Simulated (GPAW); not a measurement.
**Near-edge structure at the Cu L₃ edge of Cu (Copper, Fm-3m)**

Aim: the near-edge shape at the Cu L₃ edge of Cu (Copper, Fm-3m), and what the core hole does to it.

Program: GPAW 26.7.0. Level of theory: X-ray absorption from dipole matrix elements to empty bands, plane-wave PAW LDA. Results are calculated unless marked as measured.

Most raw output is cut from this account.

**1. Set-up**

It takes space group Fm-3m (No. 225, cubic). Conventional cell: a = 3.615 Å, b = 3.615 Å, c = 3.615 Å, α = 90.00°, β = 90.00°, γ = 90.00°. Nearest to Cu lie 12 Cu at 2.56 Å.

**2. Ground state of the crystal**

The ground state comes first: it tells whether the system has a gap, which decides how the excited electron is treated.

File scf.py:

```python
import numpy as np
from ase import Atoms
from ase.parallel import parprint, paropen
from gpaw import GPAW, PW, FermiDirac, Mixer, MixerDif, setup_paths
from gpaw.test import gen
setup_paths.insert(0, '.')
gen('Cu', name='nch2p', xcname='LDA', corehole=(2, 1, 0), write_xml=True)

atoms = Atoms('Cu',
    cell=[[0, 1.8075, 1.8075],
     [1.8075, 0, 1.8075],
     [1.8075, 1.8075, 0]],
    scaled_positions=[[0, 0, 0]],
    pbc=True)
atoms.calc = calc = GPAW(legacy_gpaw=True, mode=PW(430), xc='LDA', setups={0: 'nch2p'},
    kpts={'size': (12, 12, 12), 'gamma': True}, occupations=FermiDirac(0.05),
    charge=0, mixer=Mixer(0.1, 5, 50), maxiter=150,
    convergence={'density': 0.0001}, txt='scf.txt')
energy = atoms.get_potential_energy() + calc.get_reference_energy()
ef = calc.get_fermi_level()
out = dict(energy=energy, fermi=ef, forces=atoms.get_forces().tolist())
parprint(f'all-electron energy {energy:.4f} eV, Fermi level {ef:.4f} eV')
ev = np.array([[calc.get_eigenvalues(k, s) for k in range(len(calc.get_ibz_k_points()))] for s in range(calc.get_number_of_spins())])
out['homo'], out['lumo'], out['counts'] = ev[ev < ef].max(), ev[ev > ef].min(), sorted(set((ev < ef).sum((0, 2)).tolist()))
out['filled'] = (ev[:, 0] < ef).sum(1).tolist()
import json
with paropen('out.json', 'w') as f:
    json.dump(out, f)
```

On the command line:

```bash
$ OMP_NUM_THREADS=1 python scf.py
```

Run time: 5.6 s. Hardware: 1 thread of Intel Xeon 6975P-C (Granite Rapids), shared host; peak memory 0.13 GiB.

The mesh shows no gap, so the system is treated as a metal and the core electron is put at the Fermi level (neutral cell).

**3. Spectrum without a core hole, Cu atom 1**

This cheap baseline ignores the attraction of the hole: it shows the absorber's empty states as they are in the ground state. The data set with a hole of occupation 0 only carries the core orbital.

The absorber has 12 Cu at 2.56 Å (cuboctahedral, site symmetry m-3m).

File xas.py:

```python
import numpy as np
from ase import Atoms
from ase.parallel import parprint, paropen
from gpaw import GPAW, PW, FermiDirac, Mixer, MixerDif, setup_paths
from gpaw.test import gen
setup_paths.insert(0, '.')
gen('Cu', name='nch2p', xcname='LDA', corehole=(2, 1, 0), write_xml=True)

atoms = Atoms('Cu',
    cell=[[0, 1.8075, 1.8075],
     [1.8075, 0, 1.8075],
     [1.8075, 1.8075, 0]],
    scaled_positions=[[0, 0, 0]],
    pbc=True)
atoms.calc = calc = GPAW(legacy_gpaw=True, mode=PW(430), xc='LDA', setups={0: 'nch2p'},
    kpts={'size': (16, 16, 16), 'gamma': True}, occupations=FermiDirac(0.1),
    charge=0, mixer=Mixer(0.1, 5, 50), maxiter=150,
    convergence={'density': 0.0001}, txt='scf.txt')
energy = atoms.get_potential_energy() + calc.get_reference_energy()
ef = calc.get_fermi_level()
out = dict(energy=energy, fermi=ef, forces=atoms.get_forces().tolist())
parprint(f'all-electron energy {energy:.4f} eV, Fermi level {ef:.4f} eV')
ev = np.array([[calc.get_eigenvalues(k, s) for k in range(len(calc.get_ibz_k_points()))] for s in range(calc.get_number_of_spins())])
out['homo'], out['lumo'], out['counts'] = ev[ev < ef].max(), ev[ev > ef].min(), sorted(set((ev < ef).sum((0, 2)).tolist()))
out['filled'] = (ev[:, 0] < ef).sum(1).tolist()

from gpaw.xas import XAS
nb = int(calc.get_number_of_electrons() / 2) + 10
top = nb
nscf = calc.fixed_density(kpts={'size': (14, 14, 14), 'gamma': True},
    convergence={'eigenstates': 1.0}, txt='nscf.txt')
nscf.diagonalize_full_hamiltonian(nbands=nb)
cell = atoms.cell.array
ops = [cell.T @ U.T @ np.linalg.inv(cell.T) for U in nscf.wfs.kd.symmetry.op_scc]
E = np.arange(-25, 34, 0.1)
fwhm = np.interp(E, [4, 25], [0.9, 3.5])
Y, X, zero, highest = 0, 0, 1e9, 1e9
for spin in range(nscf.get_number_of_spins()):
    xas = XAS(nscf, mode='all', center=0, spin=spin)
    eps = xas.eps_kn
    d = xas.sigma_cmkn  # core-to-band dipole matrix elements, k weights included
    T = np.einsum('amkn,bmkn->abkn', d, d.conj()).real
    T = sum(np.einsum('ai,ijkn,bj->abkn', R, T, R) for R in ops) / len(ops)
    empty = eps > ef
    zero, highest = min(zero, eps[empty].min()), min(highest, eps[:, top - 1].min())
    lines = [(eps, T, empty)] if spin == 0 else lines + [(eps, T, empty)]
for eps, T, empty in lines:
    f = np.einsum('aakn->akn', T).reshape(3, -1)
    x = eps.ravel() - zero
    w = np.interp(x, E, fwhm) / 2.35482
    g = np.exp(-0.5 * ((E[:, None] - x) / w) ** 2) / (w * (2 * np.pi) ** 0.5)
    Y = Y + (f * empty.ravel()) @ g.T
    X = X + (f * ~empty.ravel()) @ g.T
out.update(E=E.round(2).tolist(), xas=Y.tolist(), xes=X.tolist(), zero=zero, valid=highest - zero, nk=len(eps), nb=nb)
for i in range(0, len(E), 10):
    parprint(f'{E[i]:7.2f}', *(f'{v:10.3e}' for v in Y[:, i]))
import json
with paropen('out.json', 'w') as f:
    json.dump(out, f)
```

On the command line:

```bash
$ OMP_NUM_THREADS=1 python xas.py
```

Run time: 11 s. Hardware: 1 thread; peak memory 0.17 GiB.

The Cu L₃ spectrum, Cu atom 1, no core hole (energy from the lowest empty level; intensity scaled to a mean of 1 over the first 20 eV):

```csv
E (eV),intensity
-2.0,0.00
-1.5,0.00
-1.0,0.01
-0.5,0.24
0.0,0.97
0.5,1.47
1.0,1.71
1.5,1.34
2.0,0.99
2.5,1.00
3.0,0.87
3.5,0.87
4.0,1.19
4.5,1.26
5.0,1.24
5.5,1.14
6.0,0.94
6.5,0.85
7.0,0.98
7.5,1.18
8.0,1.20
8.5,1.13
9.0,1.11
9.5,1.11
10.0,1.07
10.5,1.03
11.0,0.99
11.5,0.96
12.0,0.94
12.5,0.92
13.0,0.90
13.5,0.88
14.0,0.85
14.5,0.82
15.0,0.79
15.5,0.76
16.0,0.73
16.5,0.71
17.0,0.72
17.5,0.75
18.0,0.80
18.5,0.86
19.0,0.92
19.5,0.98
20.0,1.00
20.5,1.00
21.0,0.98
21.5,0.93
22.0,0.86
22.5,0.79
23.0,0.73
23.5,0.68
24.0,0.65
24.5,0.64
25.0,0.65
25.5,0.68
26.0,0.74
26.5,0.81
27.0,0.88
27.5,0.93
28.0,0.96
28.5,0.97
29.0,0.97
29.5,0.97
30.0,0.98
```

Main maxima below 29 eV (height): 1.0 eV (1.71), 4.4 eV (1.27), 7.8 eV (1.22) and 20.2 eV (1.01). At an L edge the dipole rule selects empty d and s states; the absorber's d shell is nominally full, so the onset shows only d character mixed into the empty bands.

The same matrix elements for filled bands give the Cu L₃ emission of Cu atom 1 (ground-state approximation; energy from the lowest empty level, largest value 1):

```csv
E (eV),emission
-24.00,0.00
-23.25,0.00
-22.50,0.00
-21.75,0.00
-21.00,0.00
-20.25,0.00
-19.50,0.00
-18.75,0.00
-18.00,0.00
-17.25,0.00
-16.50,0.00
-15.75,0.00
-15.00,0.00
-14.25,0.00
-13.50,0.00
-12.75,0.00
-12.00,0.00
-11.25,0.00
-10.50,0.00
-9.75,0.00
-9.00,0.00
-8.25,0.00
-7.50,0.00
-6.75,0.00
-6.00,0.01
-5.25,0.08
-4.50,0.30
-3.75,0.57
-3.00,0.88
-2.25,0.99
-1.50,0.67
-0.75,0.11
0.00,0.03
0.75,0.00
1.50,0.00
2.25,0.00
3.00,0.00
```

Emission maxima: -2.0 eV (1.00).

**4. Supercell without a hole, the energy reference**

The photon energy needs a difference of total energies, so the cell and mesh of the coming hole run are first run without a hole.

scf.py, as its differences from that of step 2:

```diff
@@ -8,10 +8,22 @@
 
-atoms = Atoms('Cu',
-    cell=[[0, 1.8075, 1.8075],
-     [1.8075, 0, 1.8075],
-     [1.8075, 1.8075, 0]],
-    scaled_positions=[[0, 0, 0]],
+atoms = Atoms('Cu13',
+    cell=[[-1.8075, 5.4225, 0],
+     [5.4225, 0, 1.8075],
+     [0, -1.8075, -5.4225]],
+    scaled_positions=[[0, 0, 0],
+     [0.38461538, 0.46153846, 0.15384615],
+     [0.15384615, 0.38461538, 0.46153846],
+     [0.46153846, 0.15384615, 0.38461538],
+     [0.76923077, 0.92307692, 0.30769231],
+     [0.23076923, 0.07692308, 0.69230769],
+     [0.53846154, 0.84615385, 0.61538462],
+     [0.07692308, 0.69230769, 0.23076923],
+     [0.84615385, 0.61538462, 0.53846154],
+     [0.69230769, 0.23076923, 0.07692308],
+     [0.30769231, 0.76923077, 0.92307692],
+     [0.61538462, 0.53846154, 0.84615385],
+     [0.92307692, 0.30769231, 0.76923077]],
     pbc=True)
 atoms.calc = calc = GPAW(legacy_gpaw=True, mode=PW(430), xc='LDA', setups={0: 'nch2p'},
-    kpts={'size': (12, 12, 12), 'gamma': True}, occupations=FermiDirac(0.05),
+    kpts={'size': (5, 5, 5), 'gamma': True}, occupations=FermiDirac(0.1),
     charge=0, mixer=Mixer(0.1, 5, 50), maxiter=150,
```

On the command line:

```bash
$ OMP_NUM_THREADS=1 python scf.py
```

Elapsed: 89 s, on 1 thread; peak memory 0.4 GiB.

Reference energy: -584423.655 eV with the cores included.

**5. Spectrum with XCH, Cu atom 1**

The holes are 5.7 Å apart. In GPAW the data set carries the hole's charge, so charge=0 means a charged cell and charge=-1 a neutral one. The excited electron is kept in the cell, where it fills the lowest empty states and screens the hole. After the field has converged, empty bands are computed with the density fixed and the dipole matrix elements are summed.

xas.py, as its differences from that of step 3:

```diff
@@ -6,13 +6,25 @@
 setup_paths.insert(0, '.')
-gen('Cu', name='nch2p', xcname='LDA', corehole=(2, 1, 0), write_xml=True)
+gen('Cu', name='fch2p', xcname='LDA', corehole=(2, 1, 1), write_xml=True)
 
-atoms = Atoms('Cu',
-    cell=[[0, 1.8075, 1.8075],
-     [1.8075, 0, 1.8075],
-     [1.8075, 1.8075, 0]],
-    scaled_positions=[[0, 0, 0]],
+atoms = Atoms('Cu13',
+    cell=[[-1.8075, 5.4225, 0],
+     [5.4225, 0, 1.8075],
+     [0, -1.8075, -5.4225]],
+    scaled_positions=[[0, 0, 0],
+     [0.38461538, 0.46153846, 0.15384615],
+     [0.15384615, 0.38461538, 0.46153846],
+     [0.46153846, 0.15384615, 0.38461538],
+     [0.76923077, 0.92307692, 0.30769231],
+     [0.23076923, 0.07692308, 0.69230769],
+     [0.53846154, 0.84615385, 0.61538462],
+     [0.07692308, 0.69230769, 0.23076923],
+     [0.84615385, 0.61538462, 0.53846154],
+     [0.69230769, 0.23076923, 0.07692308],
+     [0.30769231, 0.76923077, 0.92307692],
+     [0.61538462, 0.53846154, 0.84615385],
+     [0.92307692, 0.30769231, 0.76923077]],
     pbc=True)
-atoms.calc = calc = GPAW(legacy_gpaw=True, mode=PW(430), xc='LDA', setups={0: 'nch2p'},
-    kpts={'size': (16, 16, 16), 'gamma': True}, occupations=FermiDirac(0.1),
-    charge=0, mixer=Mixer(0.1, 5, 50), maxiter=150,
+atoms.calc = calc = GPAW(legacy_gpaw=True, mode=PW(430), xc='LDA', setups={0: 'fch2p'},
+    kpts={'size': (5, 5, 5), 'gamma': True}, occupations=FermiDirac(0.1),
+    charge=-1, mixer=Mixer(0.1, 5, 50), maxiter=150,
     convergence={'density': 0.0001}, txt='scf.txt')
@@ -27,10 +39,9 @@
 from gpaw.xas import XAS
-nb = int(calc.get_number_of_electrons() / 2) + 10
-top = nb
-nscf = calc.fixed_density(kpts={'size': (14, 14, 14), 'gamma': True},
-    convergence={'eigenstates': 1.0}, txt='nscf.txt')
-nscf.diagonalize_full_hamiltonian(nbands=nb)
+nb = int(calc.get_number_of_electrons() / 2) + 94
+top, nb = nb, nb + 8 + nb // 12
+nscf = calc.fixed_density(kpts={'size': (6, 6, 6), 'gamma': True}, nbands=nb,
+    convergence={'bands': top, 'eigenstates': 1e-5}, maxiter=60, txt='nscf.txt')
 cell = atoms.cell.array
 ops = [cell.T @ U.T @ np.linalg.inv(cell.T) for U in nscf.wfs.kd.symmetry.op_scc]
-E = np.arange(-25, 34, 0.1)
+E = np.arange(-6, 34, 0.1)
 fwhm = np.interp(E, [4, 25], [0.9, 3.5])
```

On the command line:

```bash
$ OMP_NUM_THREADS=1 python xas.py
```

Elapsed: 6.7 min, on 1 thread; peak memory 0.9 GiB.

The Cu L₃ spectrum, Cu atom 1, excited-electron core hole (neutral cell) (energy from the lowest empty level; intensity scaled to a mean of 1 over the first 20 eV):

```csv
E (eV),intensity
-2.0,0.00
-1.4,0.00
-0.8,0.02
-0.2,0.24
0.4,0.57
1.0,0.62
1.6,0.63
2.2,0.56
2.8,0.58
3.4,0.82
4.0,1.05
4.6,1.08
5.2,0.92
5.8,0.83
6.4,0.95
7.0,1.13
7.6,1.24
8.2,1.25
8.8,1.26
9.4,1.20
10.0,1.11
10.6,1.08
11.2,1.13
11.8,1.14
12.4,1.09
13.0,1.03
13.6,1.01
14.2,1.01
14.8,0.98
15.4,0.94
16.0,0.91
16.6,0.93
17.2,1.00
17.8,1.11
18.4,1.22
19.0,1.31
19.6,1.35
20.2,1.34
20.8,1.28
21.4,1.19
22.0,1.09
22.6,1.00
23.2,0.93
23.8,0.90
24.4,0.92
25.0,0.99
25.6,1.10
26.2,1.21
26.8,1.31
27.4,1.37
28.0,1.39
28.6,1.39
29.2,1.39
29.8,1.40
30.4,1.40
31.0,1.40
31.6,1.38
```

Main maxima below 30 eV (height): 1.4 eV (0.63), 4.4 eV (1.09), 8.7 eV (1.26), 11.6 eV (1.15) and 19.8 eV (1.35). 

The total-energy difference is 937.71 eV. Two terms are added: -2.03 eV, since the hole is spin-paired here and a spin-polarised one costs that much less in the free atom (computed apart); −6.53 eV, a third of the tabulated L₂–L₃ splitting, since the scalar-relativistic hole is their mean. The photon energy is then 929.15 eV. The tabulated edge of the element is 932.7 eV. The functional leaves an error of a few eV in such absolute values.

**6. With and without the hole**

Both curves are counted from their own zero, so only the shift of weight within the empty states shows.

```csv
E (eV),no hole,XCH
-2.0,0.00,0.00
-1.0,0.01,0.00
0.0,0.97,0.38
1.0,1.71,0.62
2.0,0.99,0.58
3.0,0.87,0.63
4.0,1.19,1.05
5.0,1.24,0.98
6.0,0.94,0.86
7.0,0.98,1.13
8.0,1.20,1.25
9.0,1.11,1.25
10.0,1.07,1.11
11.0,0.99,1.11
12.0,0.94,1.13
13.0,0.90,1.03
14.0,0.85,1.01
15.0,0.79,0.97
16.0,0.73,0.91
17.0,0.72,0.97
18.0,0.80,1.15
19.0,0.92,1.31
20.0,1.00,1.35
21.0,0.98,1.25
22.0,0.86,1.09
23.0,0.73,0.95
24.0,0.65,0.90
25.0,0.65,0.99
26.0,0.74,1.17
27.0,0.88,1.33
28.0,0.96,1.39
29.0,0.97,1.39
30.0,0.98,1.40
```

With each curve scaled to its own mean, the area from −2 to 6 eV with the hole is 4.7 against 7.4, and the centre of weight from −1 to 20 eV moves by +1.7 eV (first and strongest maxima below 20 eV: 1.0 eV (1.71), 4.4 eV (1.27) and 7.8 eV (1.22) without the hole, 1.4 eV (0.63), 8.7 eV (1.26), 11.6 eV (1.15) and 19.8 eV (1.35) with it): the near-edge weight falls against the higher-lying part.

**7. Summary of results**

| Item | Value |
| --- | --- |
| absorber and edge | Cu L₃, atom 1 of the ground-state input (counted from 1) |
| surroundings | 12 Cu at 2.56 Å (cuboctahedral, site symmetry m-3m) |
| highest intensity below 24 eV | 19.8 eV above the zero, height 1.35 |
| photon energy of the zero, with the added terms | 929.2 eV (raw 937.7 eV; uncertain by a few eV) |

The Cu L₃ edge of atom 1, with 12 Cu at 2.56 Å (cuboctahedral, site symmetry m-3m), has its highest intensity of the first 24 eV at 19.8 eV above the zero, near 949 eV in photon energy (uncertain by a few eV), 1.4 times the mean level of the first 20 eV (Gaussian full width 0.9 eV up to 4 eV, rising linearly to 3.5 eV at 25 eV). With each curve scaled to its own mean, the area from −2 to 6 eV with the hole is 4.7 against 7.4, and the centre of weight from −1 to 20 eV moves by +1.7 eV (first and strongest maxima below 20 eV: 1.0 eV (1.71), 4.4 eV (1.27) and 7.8 eV (1.22) without the hole, 1.4 eV (0.63), 8.7 eV (1.26), 11.6 eV (1.15) and 19.8 eV (1.35) with it): the near-edge weight falls against the higher-lying part. 1 further run of this session is left out of this account as redundant. Only the L₃ part is meant: spin–orbit coupling of the core level isn't computed and the L₂ copy isn't added. The holes are only 5.7 Å apart, so the shape is probably not converged with cell size; no larger cell was run here. Lifetime broadening is put in by hand, and intensities beyond about 20 eV depend on it and on the partial waves. The structure is a published determination, not relaxed.

[Logs are printed without paths, hosts, clocks, repeated set-up lines and the standing remarks that a program may print on its own settings, such as how far it seeks lower states.]

[Hosts, paths, dates, database ids (printed as entryN), source tags and the programs' standing remarks are cut or masked in the printed files.]

[Lists of maxima count a maximum above −3 eV only where it reaches 4 % of the highest in the window and stands out from its surroundings by 2 % of it (1.5 % where it reaches 55 %); shoulders and weaker maxima are passed over, and of the rest the first, up to two pre-edge ones and the few strongest are named.]
